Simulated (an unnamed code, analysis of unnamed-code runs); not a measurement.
**AlN (P6_3mc):V_N, thermodynamic levels from a 96-atom cell**

Aim: at which Fermi levels does V_N in AlN (P6_3mc) change its charge? The model is a cell of 96 host atoms with 1 N taken out.

Program: the unnamed code. Level of theory: place-levels on LDA runs: charge-transition levels and formation energies with image-charge correction and potential alignment at the atomic sites. Results are calculated unless marked as measured.

### Step 1. Set-up

The cell holds 95 atoms: 48 Al and 47 N. Cell: a = 10.700 Å, b = 10.700 Å, c = 9.887 Å, α = 90.0°, β = 90.0°, γ = 120.0°. It derives from AlN (space group P6_3mc). Nearest the centre at fractional (0.500, 0.667, 0.439): Al77 at 1.88 Å, Al30 at 1.88 Å, Al76 at 1.88 Å, Al73 at 1.89 Å, N80 at 3.05 Å, N33 at 3.05 Å, N91 at 3.05 Å, N45 at 3.05 Å.

Known beforehand: the electronic dielectric constant, (4.50, 4.50, 4.73), and the static one, (8.21, 8.21, 9.77), from a response run on this crystal (DFPT, PBEsol) at that run's own cell.

The cell's shortest repeat is 9.9 Å.

### Step 2. What was run first

Levels follow from differences of total energies between charge states, each relaxed by itself.

Random displacements of about 0.05 Å break the site symmetry at the start, so that the relaxation can reach a distorted minimum if there is one. Forces are taken at the zone centre alone. The cell holds 1 electron fewer than the neutral one, with a uniform background that keeps it neutral on the whole.

The sampling was tested on the host first: at the k-points planned (1x1x1 Gamma-centred) its energy lies 0.004 eV an atom from the dense-mesh value, under the bound of 0.02 eV set for this test; that bounds the host's error, not the defect's.

One of the inputs; charge, spin and start change from state to state.

qp1.relax_smeared/input.yaml reads:

```yaml
crystal:
  lattice:
    - [9.26631342, 5.34990855, 0.0]
    - [-9.26631342, 5.34990855, 0.0]
    - [0.0, 0.0, 9.8865429]
  atoms:
    - { symbol: Al, position: [0.0, 0.16666667, 0.24850377] }
    - { symbol: Al, position: [0.16666667, 0.0, 0.24850377] }
    - { symbol: Al, position: [0.33333333, 0.33333333, 0.24850377] }
    - { symbol: Al, position: [0.0, 0.33333333, 0.49850377] }
    - { symbol: Al, position: [0.16666667, 0.16666667, 0.49850377] }
    - { symbol: Al, position: [0.33333333, 0.0, 0.49850377] }
    - { symbol: "N", position: [0.0, 0.33333333, 0.18949623] }
    - { symbol: "N", position: [0.16666667, 0.16666667, 0.18949623] }
    - { symbol: "N", position: [0.33333333, 0.0, 0.18949623] }
    - { symbol: "N", position: [0.0, 0.16666667, 0.43949623] }
    - { symbol: "N", position: [0.16666667, 0.0, 0.43949623] }
    - { symbol: "N", position: [0.33333333, 0.33333333, 0.43949623] }
    - { symbol: Al, position: [0.0, 0.16666667, 0.74850377] }
    - { symbol: Al, position: [0.16666667, 0.0, 0.74850377] }
    - { symbol: Al, position: [0.33333333, 0.33333333, 0.74850377] }
    - { symbol: Al, position: [0.0, 0.33333333, 0.99850377] }
    - { symbol: Al, position: [0.16666667, 0.16666667, 0.99850377] }
    - { symbol: Al, position: [0.33333333, 0.0, 0.99850377] }
    - { symbol: "N", position: [0.0, 0.33333333, 0.68949623] }
    - { symbol: "N", position: [0.16666667, 0.16666667, 0.68949623] }
    - { symbol: "N", position: [0.33333333, 0.0, 0.68949623] }
    - { symbol: "N", position: [0.0, 0.16666667, 0.93949623] }
    - { symbol: "N", position: [0.16666667, 0.0, 0.93949623] }
    - { symbol: "N", position: [0.33333333, 0.33333333, 0.93949623] }
    - { symbol: Al, position: [0.0, 0.66666667, 0.24850377] }
    - { symbol: Al, position: [0.16666667, 0.5, 0.24850377] }
    - { symbol: Al, position: [0.33333333, 0.83333333, 0.24850377] }
    - { symbol: Al, position: [0.0, 0.83333333, 0.49850377] }
    - { symbol: Al, position: [0.16666667, 0.66666667, 0.49850377] }
    - { symbol: Al, position: [0.33333333, 0.5, 0.49850377] }
    - { symbol: "N", position: [0.0, 0.83333333, 0.18949623] }
    - { symbol: "N", position: [0.16666667, 0.66666667, 0.18949623] }
    - { symbol: "N", position: [0.33333333, 0.5, 0.18949623] }
    - { symbol: "N", position: [0.0, 0.66666667, 0.43949623] }
    - { symbol: "N", position: [0.16666667, 0.5, 0.43949623] }
    - { symbol: "N", position: [0.33333333, 0.83333333, 0.43949623] }
    - { symbol: Al, position: [0.0, 0.66666667, 0.74850377] }
    - { symbol: Al, position: [0.16666667, 0.5, 0.74850377] }
    - { symbol: Al, position: [0.33333333, 0.83333333, 0.74850377] }
    - { symbol: Al, position: [0.0, 0.83333333, 0.99850377] }
    - { symbol: Al, position: [0.16666667, 0.66666667, 0.99850377] }
    - { symbol: Al, position: [0.33333333, 0.5, 0.99850377] }
    - { symbol: "N", position: [0.0, 0.83333333, 0.68949623] }
    - { symbol: "N", position: [0.16666667, 0.66666667, 0.68949623] }
    - { symbol: "N", position: [0.33333333, 0.5, 0.68949623] }
    - { symbol: "N", position: [0.0, 0.66666667, 0.93949623] }
    - { symbol: "N", position: [0.16666667, 0.5, 0.93949623] }
    - { symbol: "N", position: [0.33333333, 0.83333333, 0.93949623] }
    - { symbol: Al, position: [0.5, 0.16666667, 0.24850377] }
    - { symbol: Al, position: [0.66666667, 0.0, 0.24850377] }
    - { symbol: Al, position: [0.83333333, 0.33333333, 0.24850377] }
    - { symbol: Al, position: [0.5, 0.33333333, 0.49850377] }
    - { symbol: Al, position: [0.66666667, 0.16666667, 0.49850377] }
    - { symbol: Al, position: [0.83333333, 0.0, 0.49850377] }
    - { symbol: "N", position: [0.5, 0.33333333, 0.18949623] }
    - { symbol: "N", position: [0.66666667, 0.16666667, 0.18949623] }
    - { symbol: "N", position: [0.83333333, 0.0, 0.18949623] }
    - { symbol: "N", position: [0.5, 0.16666667, 0.43949623] }
    - { symbol: "N", position: [0.66666667, 0.0, 0.43949623] }
    - { symbol: "N", position: [0.83333333, 0.33333333, 0.43949623] }
    - { symbol: Al, position: [0.5, 0.16666667, 0.74850377] }
    - { symbol: Al, position: [0.66666667, 0.0, 0.74850377] }
    - { symbol: Al, position: [0.83333333, 0.33333333, 0.74850377] }
    - { symbol: Al, position: [0.5, 0.33333333, 0.99850377] }
    - { symbol: Al, position: [0.66666667, 0.16666667, 0.99850377] }
    - { symbol: Al, position: [0.83333333, 0.0, 0.99850377] }
    - { symbol: "N", position: [0.5, 0.33333333, 0.68949623] }
    - { symbol: "N", position: [0.66666667, 0.16666667, 0.68949623] }
    - { symbol: "N", position: [0.83333333, 0.0, 0.68949623] }
    - { symbol: "N", position: [0.5, 0.16666667, 0.93949623] }
    - { symbol: "N", position: [0.66666667, 0.0, 0.93949623] }
    - { symbol: "N", position: [0.83333333, 0.33333333, 0.93949623] }
    - { symbol: Al, position: [0.5, 0.66666667, 0.24850377] }
    - { symbol: Al, position: [0.66666667, 0.5, 0.24850377] }
    - { symbol: Al, position: [0.83333333, 0.83333333, 0.24850377] }
    - { symbol: Al, position: [0.5, 0.83333333, 0.49850377] }
    - { symbol: Al, position: [0.66666667, 0.66666667, 0.49850377] }
    - { symbol: Al, position: [0.83333333, 0.5, 0.49850377] }
    - { symbol: "N", position: [0.5, 0.83333333, 0.18949623] }
    - { symbol: "N", position: [0.66666667, 0.66666667, 0.18949623] }
    - { symbol: "N", position: [0.83333333, 0.5, 0.18949623] }
    - { symbol: "N", position: [0.66666667, 0.5, 0.43949623] }
    - { symbol: "N", position: [0.83333333, 0.83333333, 0.43949623] }
    - { symbol: Al, position: [0.5, 0.66666667, 0.74850377] }
    - { symbol: Al, position: [0.66666667, 0.5, 0.74850377] }
    - { symbol: Al, position: [0.83333333, 0.83333333, 0.74850377] }
    - { symbol: Al, position: [0.5, 0.83333333, 0.99850377] }
    - { symbol: Al, position: [0.66666667, 0.66666667, 0.99850377] }
    - { symbol: Al, position: [0.83333333, 0.5, 0.99850377] }
    - { symbol: "N", position: [0.5, 0.83333333, 0.68949623] }
    - { symbol: "N", position: [0.66666667, 0.66666667, 0.68949623] }
    - { symbol: "N", position: [0.83333333, 0.5, 0.68949623] }
    - { symbol: "N", position: [0.5, 0.66666667, 0.93949623] }
    - { symbol: "N", position: [0.66666667, 0.5, 0.93949623] }
    - { symbol: "N", position: [0.83333333, 0.83333333, 0.93949623] }
  host:
    repeats: [2, 2, 2]
    atoms:
      - { symbol: Al, position: [0.0, 0.33333333, 0.49700755] }
      - { symbol: Al, position: [0.33333333, 0.0, 0.49700755] }
      # ... 10 more atoms of the perfect host
total_charge: 1
basis:
  ecutwfc: 420
  xc_grid: 2
hamiltonian:
  xc: lda
kpoints:
  mp_grid: { grid: [1, 1, 1] }
scf:
  occupations: { method: fermi_dirac, width: 0.01 }
  max_iter: 80
output:
  forces: true
  charged_corrections:
    epsilon: [4.5, 4.5, 4.73]
    static_epsilon: [8.21, 8.21, 9.77]
    defect_position: [0.5, 0.666667, 0.439496]
relax:
  f_tol: 0.01
  max_steps: 80
  random_displacement: { amplitude: 0.05, seed: 4987 }
checkpoint:
  write: "../qp1.relax_smeared.run"
  compress: false
  write_wavefunctions: true
  write_every: 100000
```

Started as:

```sh
$ dft run input.yaml --threads 4 --pin off --max-ram 14131MiB --backend cpu --events-out ev --progress --plain --runs-dir out
```

The run of this state that the levels use, under LDA:

qp1.point/input.yaml reads:

```yaml
crystal:
  checkpoint: "../qp1.relax_smeared.run"
  host: checkpoint
total_charge: 1
basis:
  ecutwfc: 420
  xc_grid: 2
hamiltonian:
  xc: lda
kpoints:
  mp_grid: { grid: [1, 1, 1] }
scf:
  occupations: { method: fermi_dirac, width: 0.01 }
  max_iter: 80
output:
  forces: true
  eigenvalues: true
  charged_corrections:
    epsilon: [4.5, 4.5, 4.73]
    static_epsilon: [8.21, 8.21, 9.77]
    defect_position: [0.5, 0.666667, 0.439496]
  eigenstates: { localisation: true }
  populations: true
  band_densities: [{ bands: [v1, v1] }, { bands: [c1, c1] }]
  write_density: true
  write_potential: true
  volumetric_format: npy
  elf: true
checkpoint:
  write: "../qp1.point.run"
  compress: false
  write_wavefunctions: false
  write_every: 100000
```

Relaxations under LDA at the zone centre alone; times on 4 threads of Arm Neoverse N1, shared host:

```csv
charge,moment (μB),occupations,outcome,steps,largest displacement against the far atoms (Å),time
0,1,fermi-dirac,converged,18,0.11,6 min
+1,0,fermi-dirac,converged,5,0.08,48 s
+2,1,fermi-dirac,converged,8,0.39,2.6 min
```

Single points under LDA at the zone centre alone; times on 4 threads of Arm Neoverse N1, shared host:

```csv
charge,moment (μB),occupations,outcome,time
0,1,fermi-dirac,converged,53 s
+1,0,fermi-dirac,converged,20 s
+2,1,fermi-dirac,converged,50 s
```

Distances (Å) from the ideal centre to the nearest atoms after relaxation with LDA:

```csv
charge,moment (μB),1.,2.,3.,4.,5.,6.
0,1,Al 1.83,Al 1.85,Al 1.85,Al 1.90,N 2.97,N 3.01
+1,0,Al 1.92,Al 1.92,Al 1.92,Al 1.97,N 3.03,N 3.03
+2,1,Al 2.07,Al 2.07,Al 2.08,Al 2.28,N 3.06,N 3.06
```

### Step 3. Placing the levels, LDA

A charged cell interacts with its images and the background, and its potential has another zero than the host's. place-levels removes the first by a point-charge model, screened by the static dielectric constant since the ions have relaxed around the charge, and the second by comparing potentials at atoms far from the defect.

The host is a run of the defect-free crystal in the same cutoffs, grids and k-points, so that basis and sampling errors cancel in part in the differences. Its band edges come from a run of the primitive cell that searches the zone for them. The host is run in a cell of 12 atoms on a matching mesh. Chemical potentials are energies per atom of N (N2 molecule), run with the same functional and cutoff.

levels.point.yaml reads:

```yaml
host:
  run: host.point.run
  levels_from: { run: edges.point.run }
states: [q0_M1.point.run, qp1.point.run, qp2_M1.point.run]
geometry_from:
  q0_M1.point.run: q0_M1.relax_smeared.run
  qp1.point.run: qp1.relax_smeared.run
  qp2_M1.point.run: qp2_M1.relax_smeared.run
  host.point.run: host.relax.run
chemical_potentials:
  "N":
    energy: -373.57575
    dataset: "<sha256 of the dataset>"
epsilon: [4.5, 4.5, 4.73]
static_epsilon: [8.21, 8.21, 9.77]
vertical:
  - { from: qp1.point.run, to: qp1.point_neutral.run }
  - { from: qp2_M1.point.run, to: qp2_M1.point_neutral.run }
```

Started as:

```sh
$ dft place-levels levels.point.yaml -- --threads 4 --pin off --max-ram 14131MiB
```

Numbers of over 12 decimals in the logs are rounded to 6 here.

Log:

```text
[... repeated set-up lines and file paths are left out, and long positions are rounded to six places ...]
(+2/+1) 0.059 eV beneath the valence edge, in the valence band
(+1/0) 3.498 eV above the valence edge, 0.918 eV under the conduction edge
formation energy of charge +2: +3.035 eV with the Fermi level at the valence edge
formation energy of charge +1: +2.976 eV with the Fermi level at the valence edge
formation energy of charge 0: +6.474 eV with the Fermi level at the valence edge
vertical +1 to 0: no energy, since no alignment is typed
  the change from vertical[0].from (qp1.point.run) to vertical[0].to (qp1.point_neutral.run): by its potential at epsilon [4.5, 4.5, 4.73] it stands at 0.500 0.667 0.455, with an rms radius of about 3.0 Å (1.4 1.4 2.3 Å across the planes of the cell's [...]
vertical +2 to 0: no energy, since no alignment is typed
  the change from vertical[1].from (qp2_M1.point.run) to vertical[1].to (qp2_M1.point_neutral.run): by its potential at epsilon [4.5, 4.5, 4.73] it stands at 0.500 0.667 0.465, with an rms radius of about 3.4 Å (2.0 2.0 2.0 Å across the planes of the cell's [...]
  edges by lda of host.levels_from (edges.point.run), its mesh sampled to repeats of 29.66 Å (the valence edge -0.005 eV and the conduction edge -0.003 eV from those of the host's own run), gap 4.416 eV; the host is sampled to repeats of 9.89 Å
  the defect's cells are sampled to repeats of 9.89 Å, like sampling
  charge +2: -42350.3102 eV with its correction of +0.717 eV, at epsilon [8.21, 8.21, 9.77], aligned at sites: -0.1171 eV, mean over 48 atomic sites at or beyond 4.94 Å from the defect at [0.5000, 0.6667, 0.4395], with -0.002535 for the charge's moments and [...]
  charge +1: -42343.2667 eV with its correction of +0.149 eV, at epsilon [8.21, 8.21, 9.77], aligned at sites: -0.0889 eV, mean over 48 atomic sites at or beyond 4.94 Å from the defect at [0.5000, 0.6667, 0.4395], with +0.000000 for the charge's moments and [...]
  charge 0: +0.000 eV for its dipole among its images, +0.000 omitted
  of states[2] (qp2_M1.point.run): it parts from the run at its places by a charge that spreads by about 2 Å along one vector (1.6 Å or more is wide), by its potential at epsilon [4.5, 4.5, 4.73], taken for that of held ions (one typed too small widens it), [...]
  of states[1] (qp1.point.run): it parts from the run at its places by a charge that spreads by about 2.3 Å along one vector (1.7 Å or more is wide), by its potential at epsilon [4.5, 4.5, 4.73], taken for that of held ions (one typed too small widens it), [...]
  of states[0] (q0_M1.point.run): its only k-point is the zone centre, where a defect's energies can be off by tenths of an eV or more: see "From the zone centre to a mesh" in the quickstart; [...]
  of vertical[0].from (qp1.point.run): its only k-point is the zone centre, where a defect's energies can be off by tenths of an eV or more: see "From the zone centre to a mesh" in the quickstart; [...]
  vertical[0].to (qp1.point_neutral.run): levels filled in part (TS 0.003 eV): its energy is of no whole electron's
  of vertical[0].to (qp1.point_neutral.run): its only k-point is the zone centre, where a defect's energies can be off by tenths of an eV or more: see "From the zone centre to a mesh" in the quickstart
  of vertical[1].from (qp2_M1.point.run): its only k-point is the zone centre, where a defect's energies can be off by tenths of an eV or more: see "From the zone centre to a mesh" in the quickstart; [...]
  of vertical[1].to (qp2_M1.point_neutral.run): its only k-point is the zone centre, where a defect's energies can be off by tenths of an eV or more: see "From the zone centre to a mesh" in the quickstart
```

Wall time 0.62 s (4 threads of Arm Neoverse N1, shared host).

Levels between the charges placed, in eV above the valence top:

```
     gap (eV)  (+2/+1)  (+1/0)
LDA      4.42    -0.06    3.50
```

Corrections by state:

```
charge  moment (μB)  image terms and alignment (eV)  band filling (eV)                               ε used  over the lowest of its charge, as the program ranks them, band filling apart (eV)
    +2          1.0                           0.717                  -  principal values (8.21, 8.21, 9.77)                                                                              0.000
    +1          0.0                           0.149                  -  principal values (8.21, 8.21, 9.77)                                                                              0.000
     0          1.0                           0.000                  -                                    -                                                                              0.000
```

The charged structures listed were also run neutral, and place-levels reads from each pair, by the potential or the spins, how wide the charge is by which they differ; that can be the carrier of either run.

```csv
charge,rms radius (Å),spread where it is widest against the cell (Å),wide from (Å),reading
+2,3.4,1.98,1.60,wide
+1,3.0,2.32,1.71,wide
```

The neutral runs of these pairs need not share the spin of the lowest neutral state, and very wide values only mean spread over the cell.

From the program's caveats on the states, each cut to its opening words:

- charge +2 (1 μB): it parts from the run at its places by a charge that spreads by about 2 Å along one vector (1.6 Å or more is wide), by its potential at epsilon [4.5, 4.5, [...]
- charge +2 (1 μB), +1, 0 (1 μB): its only k-point is the zone centre, where a defect's energies can be off by tenths of an eV or more
- charge +1: it parts from the run at its places by a charge that spreads by about 2.3 Å along one vector (1.7 Å or more is wide), by its potential at epsilon [4.5, 4.5, [...]
- charge 0 (1 μB): its displacements don't fall off away from the defect: farther atoms stand 0.014 Å off the host's places

The host's formation energy from the elements is -1.699 eV per atom; it sets how far the chemical potentials can move.

Limit set by the element alone; other compounds of these elements are not counted. Chemical potentials from the elements' reference states: Al 0.00 eV, N -3.40 eV. Formation energy by charge state (Al-rich; gap 4.42 eV):

| charge | at valence top (eV) | at conduction bottom (eV) | correction included (eV) |
| --- | --- | --- | --- |
| +2 | -0.36 | 8.47 | 0.72 |
| +1 | -0.42 | 3.99 | 0.15 |
| 0 | 3.08 | 3.08 | 0.00 |

| Fermi level (eV) | lowest formation energy (eV) |
| --- | --- |
| 0.00 | -0.42 |
| 0.40 | -0.02 |
| 0.80 | 0.38 |
| 1.20 | 0.78 |
| 1.60 | 1.18 |
| 2.01 | 1.58 |
| 2.41 | 1.99 |
| 2.81 | 2.39 |
| 3.21 | 2.79 |
| 3.61 | 3.08 |
| 4.01 | 3.08 |
| 4.42 | 3.08 |

Limit set by the element alone; other compounds of these elements are not counted. Chemical potentials from the elements' reference states: N 0.00 eV, Al -3.40 eV. Formation energy by charge state (N-rich; gap 4.42 eV):

```csv
charge,at valence top (eV),at conduction bottom (eV),correction included (eV)
+2,3.04,11.87,0.72
+1,2.98,7.39,0.15
0,6.47,6.47,0.00
```

Fermi level (eV), lowest formation energy (eV) and a bar from the least value:
```
     0.00       2.98 
     0.40       3.38 ###
     0.80       3.78 #######
     1.20       4.18 ##########
     1.60       4.58 ##############
     2.01       4.98 #################
     2.41       5.39 #####################
     2.81       5.79 ########################
     3.21       6.19 ############################
     3.61       6.47 ##############################
     4.01       6.47 ##############################
     4.42       6.47 ##############################
```

### Step 4. What a wrong or other choice does

In this try the input is made faulty on purpose, to show what that does.

Another version of the file is tried.

levels.try0.yaml is levels.point.yaml with these lines changed:

```diff
-  run: host.point.run
+  run: q0_M1.point.run
```

Started as:

```sh
$ dft place-levels levels.try0.yaml -- --threads 4 --pin off --max-ram 14131MiB
```

Log:

```text
Error: geometry_from (host.point.run): no state or end of a change is of that run, nor, for geometry_from, the host
```

Wall time 0.01 s (4 threads of Arm Neoverse N1, shared host).

The change: a defect cell named as host.

The command refused this file.

### Step 5. Summary of results

| Item | Value |
| --- | --- |
| gap of the host | 4.42 eV (LDA) |
| level (plus 2/plus 1) | 0.06 eV below the valence top |
| level (plus 1/0) | 3.50 eV above the valence top |
| lowest of the charges placed, just above the valence top (0.02 eV) | +1 |
| lowest of the charges placed, just below the conduction bottom (0.02 eV) | 0 |
| lowest formation energy at mid-gap of the charges run, Al-rich | 1.79 eV |
| lowest formation energy at mid-gap of the charges run, N-rich | 5.18 eV |

What this shows: Of the charges placed (0, +1 and +2), the lowest changes at 3.50 eV (+1/0) above the valence top, in a gap of 4.42 eV. (+2/+1) lies 0.06 eV from a band edge, less than the doubt on such levels. Charges below 0 were not placed, so these runs say nothing of levels that involve them. States placed: +2 at 1 μB; +1 at 0 μB; 0 at 1 μB. Other spin states or structures, where not listed, weren't placed. Keep in mind: sampling at the zone centre alone can move energies of charged and open-shell states by tenths of an eV or more in cells of this size; LDA makes the gap too small and tends to spread out bound carriers; where a gas molecule sets a chemical potential or the host's formation energy, its binding is uncorrected.

[Logs are printed without paths, hosts, clocks, repeated set-up lines and the standing remarks that a program may print on its own settings, such as how far it seeks lower states.]

[Hosts, paths, dates, database ids (printed as entryN), source tags and the programs' standing remarks are cut or masked in the printed files.]

[Where a table of states has a column of steps, it counts the stored structures, which are thinned; the runs took as many ionic steps or more.]

[A defect's name tells the site on which it was built; relaxed atoms can leave that site.]

[For some hosts the program warned that the k-mesh of the response run may be too coarse for force constants and the static dielectric constant; such warnings are not shown here.]
